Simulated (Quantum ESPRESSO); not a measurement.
**CrSe2: magnetism against volume**

Aim: follow moments and order energies of CrSe2 with volume.

Program: Quantum ESPRESSO 7.5. Level of theory: PBEsol with U = 3.5 eV on Cr d (ortho-atomic projectors); plane waves with GBRV 1.5 PBEsol potentials, no spin-orbit coupling. Results are calculated unless marked as measured.

Most raw output is cut from this account.

### Step 1. Starting point

Symmetry: P-3m1, No. 164, trigonal system. The conventional cell has a = 3.528 Å, b = 3.528 Å, c = 5.773 Å, α = 90.00°, β = 90.00°, γ = 120.00°. Cr has 6 Se at 2.49 Å nearest. Se has 3 Cr at 2.49 Å nearest. Farther neighbours and most contacts between anions are not listed.

The cell comes from Materials Project 2023-11-01, a database of computed structures, and need not be the stable phase.

### Step 2. Volume 0.94, ferro +

All lengths scale alike; the factor is that of the volume. Atoms keep their fractional places. Seeded atoms are those given a starting moment.

File pw.in:

```
&CONTROL
  calculation = 'scf'
  prefix = 'pwscf'
  outdir = './tmp'
  pseudo_dir = './pseudo'
  disk_io = 'nowf'
  tprnfor = .true.
  tstress = .true.
/
&SYSTEM
  ibrav = 0
  nat = 3
  ntyp = 2
  ecutwfc = 40
  ecutrho = 280
  nbnd = 22
  occupations = 'smearing'
  smearing = 'fd'
  degauss = 0.00734986
  nspin = 2
  starting_magnetization(1) = 0.2143
  starting_magnetization(2) = 0
/
&ELECTRONS
  conv_thr = 6d-09
  electron_maxstep = 150
  mixing_beta = 0.3
/
ATOMIC_SPECIES
Cr     51.9961 cr_pbesol_v1.5.uspp.F.UPF
Se     78.9710 se_pbesol_v1.uspp.F.UPF
CELL_PARAMETERS angstrom
   3.4560442518    0.0000000000    0.0000000000
  -1.7280221259    2.9930221187    0.0000000000
   0.0000000000    0.0000000000    5.6551769200
ATOMIC_POSITIONS crystal
Cr      0.0000000000    0.0000000000    0.0000000000
Se      0.6666666700    0.3333333300    0.7528510100
Se      0.3333333300    0.6666666700    0.2471489900
K_POINTS automatic
8 8 4 0 0 0
HUBBARD {ortho-atomic}
U Cr-3d 3.5000
```

Launch:

```sh
$ OMP_NUM_THREADS=1 mpirun -n 2 pw.x -nk 2 -in pw.in > pw.out
```

The job ended after 55 s (2 MPI ranks of AMD EPYC 7R13 (Zen 3), shared host; peak memory 0.3 GiB; 1.8 min of CPU time).

Spin moment in the atom's sphere by atom:

```
atom  spin moment in the atom's sphere (μB)
 Cr1                                   2.87
 Se2                                  -0.22
 Se3                                  -0.22
```

This step gave:

```yaml
smearing_term_ts: 0.03895 eV
pressure: 6.774 GPa
magnetization: 2.559 μB
absolute_magnetization: 3.824 μB
final_state: ferromagnetic
```

### Step 3. Volume 0.94, antiferro q=(0,1/2,1/2) +-

The wavevector q is in fractions of the reciprocal vectors of the crystal's primitive cell, as the cells of these inputs are built from it; moments change sign between cells as cos(2π q·R).

File pw.in:

```
&CONTROL
  calculation = 'scf'
  prefix = 'pwscf'
  outdir = './tmp'
  pseudo_dir = './pseudo'
  disk_io = 'nowf'
  tprnfor = .true.
  tstress = .true.
/
&SYSTEM
  ibrav = 0
  nat = 6
  ntyp = 3
  ecutwfc = 40
  ecutrho = 280
  nbnd = 36
  occupations = 'smearing'
  smearing = 'fd'
  degauss = 0.00734986
  nspin = 2
  starting_magnetization(1) = 0.2143
  starting_magnetization(2) = -0.2143
  starting_magnetization(3) = 0
/
&ELECTRONS
  conv_thr = 1.2d-08
  electron_maxstep = 150
  mixing_beta = 0.3
/
ATOMIC_SPECIES
Cr1    51.9961 cr_pbesol_v1.5.uspp.F.UPF
Cr2    51.9961 cr_pbesol_v1.5.uspp.F.UPF
Se     78.9710 se_pbesol_v1.uspp.F.UPF
CELL_PARAMETERS angstrom
   3.4560442518    0.0000000000    0.0000000000
  -3.4560442518    5.9860442373    0.0000000000
  -1.7280221259    2.9930221187    5.6551769200
ATOMIC_POSITIONS crystal
Cr1     0.0000000000    0.0000000000    0.0000000000
Cr2     0.0000000000    0.5000000000    0.0000000000
Se      0.6666666700    0.7902411600    0.7528510100
Se      0.6666666700    0.2902411600    0.7528510100
Se      0.3333333300    0.2097588400    0.2471489900
Se      0.3333333300    0.7097588400    0.2471489900
K_POINTS automatic
8 4 4 0 0 0
HUBBARD {ortho-atomic}
U Cr1-3d 3.5000
U Cr2-3d 3.5000
```

It took 6.1 min on 2 MPI ranks; peak memory 0.67 GiB.

Spin moment in the atom's sphere by atom:

```
atom  spin moment in the atom's sphere (μB)
 Cr1                                   2.81
 Cr2                                  -2.81
 Se3                                   0.03
 Se4                                  -0.03
 Se5                                   0.03
 Se6                                  -0.03
```

This step gave:

```
smearing term TS       : 0.09490 eV
pressure               : 6.717 GPa
magnetization          : 0 μB
absolute magnetization : 6.84 μB
final state            : antiferromagnetic
```

### Step 4. Volume 0.94, no spin polarisation

File pw.in:

```
&CONTROL
  calculation = 'scf'
  prefix = 'pwscf'
  outdir = './tmp'
  pseudo_dir = './pseudo'
  disk_io = 'nowf'
  tprnfor = .true.
  tstress = .true.
/
&SYSTEM
  ibrav = 0
  nat = 3
  ntyp = 2
  ecutwfc = 40
  ecutrho = 280
  nbnd = 20
  occupations = 'smearing'
  smearing = 'fd'
  degauss = 0.00734986
/
&ELECTRONS
  conv_thr = 6d-09
  electron_maxstep = 150
  mixing_beta = 0.3
/
ATOMIC_SPECIES
Cr     51.9961 cr_pbesol_v1.5.uspp.F.UPF
Se     78.9710 se_pbesol_v1.uspp.F.UPF
CELL_PARAMETERS angstrom
   3.4560442518    0.0000000000    0.0000000000
  -1.7280221259    2.9930221187    0.0000000000
   0.0000000000    0.0000000000    5.6551769200
ATOMIC_POSITIONS crystal
Cr      0.0000000000    0.0000000000    0.0000000000
Se      0.6666666700    0.3333333300    0.7528510100
Se      0.3333333300    0.6666666700    0.2471489900
K_POINTS automatic
8 8 4 0 0 0
HUBBARD {ortho-atomic}
U Cr-3d 3.5000
```

The job ended after 34 s (2 MPI ranks; peak memory 0.23 GiB; 68 s of CPU time).

Numbers from this step:

```yaml
smearing_term_ts: 0.09571 eV
pressure: -4.103 GPa
final_state: non-magnetic (no spin polarisation)
```

### Step 5. Volume 1.1, ferro +

pw.in: that of step 4 with these lines changed.

```diff
@@ -15,3 +15,3 @@
   ecutrho = 280
-  nbnd = 20
+  nbnd = 22
   occupations = 'smearing'
@@ -19,2 +19,5 @@
   degauss = 0.00734986
+  nspin = 2
+  starting_magnetization(1) = 0.2143
+  starting_magnetization(2) = 0
 /
@@ -29,5 +32,5 @@
 CELL_PARAMETERS angstrom
-   3.4560442518    0.0000000000    0.0000000000
-  -1.7280221259    2.9930221187    0.0000000000
-   0.0000000000    0.0000000000    5.6551769200
+   3.6419521751    0.0000000000    0.0000000000
+  -1.8209760875    3.1540231029    0.0000000000
+   0.0000000000    0.0000000000    5.9593808365
 ATOMIC_POSITIONS crystal
```

Wall time 52 s (2 MPI ranks); peak memory 0.33 GiB.

This step gave:

| Property | Result |
| --- | --- |
| smearing term TS | 0.05044 eV |
| pressure | -4.692 GPa |
| magnetization | 2.617 μB |
| absolute magnetization | 4.329 μB |
| final state | ferromagnetic |
| largest moment | 3.171 μB |

### Step 6. An input with a fault

One input was spoiled on purpose, to see how the program answers.

pw.in: that of step 5 with these lines changed.

```diff
@@ -16,5 +16,3 @@
   nbnd = 22
-  occupations = 'smearing'
-  smearing = 'fd'
-  degauss = 0.00734986
+  occupations = 'fixed'
   nspin = 2
@@ -25,3 +23,3 @@
   conv_thr = 6d-09
-  electron_maxstep = 150
+  electron_maxstep = 50
   mixing_beta = 0.3
@@ -32,5 +30,5 @@
 CELL_PARAMETERS angstrom
-   3.6419521751    0.0000000000    0.0000000000
-  -1.8209760875    3.1540231029    0.0000000000
-   0.0000000000    0.0000000000    5.9593808365
+   3.5280658036    0.0000000000    0.0000000000
+  -1.7640329018    3.0553946121    0.0000000000
+   0.0000000000    0.0000000000    5.7730268628
 ATOMIC_POSITIONS crystal
```

The job ended after 0.78 s (2 MPI ranks; peak memory 0.05 GiB).

The program refused the input before any cycle.

The program's message: “iosys (1): fixed occupations and lsda need tot_magnetization”

The fault put into the input: fixed occupations for a magnet without a total moment.

### Step 7. The series

The runs not shown differ from these in the moved quantity alone.

States, by row:

```
volume        ferro +  antiferro q=(0,1/2,1/2) +-  no spin polarisation
  0.94  ferromagnetic           antiferromagnetic          non-magnetic
  0.97  ferromagnetic           antiferromagnetic          non-magnetic
     1  ferromagnetic           antiferromagnetic          non-magnetic
  1.03  ferromagnetic           antiferromagnetic          non-magnetic
  1.06  ferromagnetic           antiferromagnetic          non-magnetic
   1.1  ferromagnetic           antiferromagnetic          non-magnetic
```

The largest site moment by volume:

```
volume (factor)  ferro + (μB)  antiferro q=(0,1/2,1/2) +- (μB)
         0.9400          2.87                             2.81
         0.9700          2.93                             2.87
         1.0000          2.99                             2.93
         1.0300          3.05                             2.99
         1.0600          3.10                             3.05
         1.1000          3.17                             3.12
```

Table of energy less that of the parallel start by volume; values in meV a seeded atom:

```
volume (factor)  antiferro q=(0,1/2,1/2) +-  no spin polarisation
         0.9400                        85.0                  2368
         0.9700                        85.7                  2492
         1.0000                        86.4                  2612
         1.0300                        86.9                  2727
         1.0600                        87.5                  2837
         1.1000                        88.4                  2979
```

Table of energy over the lowest by volume; values in meV an atom:

```
volume (factor)  ferro +  antiferro q=(0,1/2,1/2) +-  no spin polarisation
         0.9400     31.2                        59.6                   821
         0.9700     10.6                        39.2                   841
         1.0000    0.755                        29.5                   871
         1.0300        0                        29.0                   909
         1.0600     6.93                        36.1                   953
         1.1000     26.1                        55.5                  1019
```

### Step 8. Results

- moment, parallel start: 2.87 to 3.17 μB
- states met from these starts: antiferromagnetic and ferromagnetic

In words: The moment of the parallel start goes from 2.87 μB at 0.94 to 3.17 μB at 1.1. The net moment of the cell goes from 2.56 to 2.62 μB. The radius of the spheres follows the nearest distance, so part of the change of the site moments is the spheres'. The largest moment of the start antiferro q=(0,1/2,1/2) +- lies between 2.81 and 3.12 μB. The start antiferro q=(0,1/2,1/2) +- lies over the parallel one at every finished point, by 85.0 to 88.4 meV a seeded atom. Energies are free energies at an electronic temperature of 1160 K, which lowers moments and differences where the moments are itinerant.

[Logs and program files are shortened in this print: banners, set-up blocks, solver, clock and traceback lines can be left out without a mark of their own.]

[Logs are printed without paths, hosts, clocks, repeated set-up lines and the standing remarks that a program may print on its own settings, such as how far it seeks lower states.]

[Hosts, paths, dates, database ids (printed as entryN), source tags and the programs' standing remarks are cut or masked in the printed files.]

[Where a cell is said to come from a database of computed structures, the database is the Materials Project.]
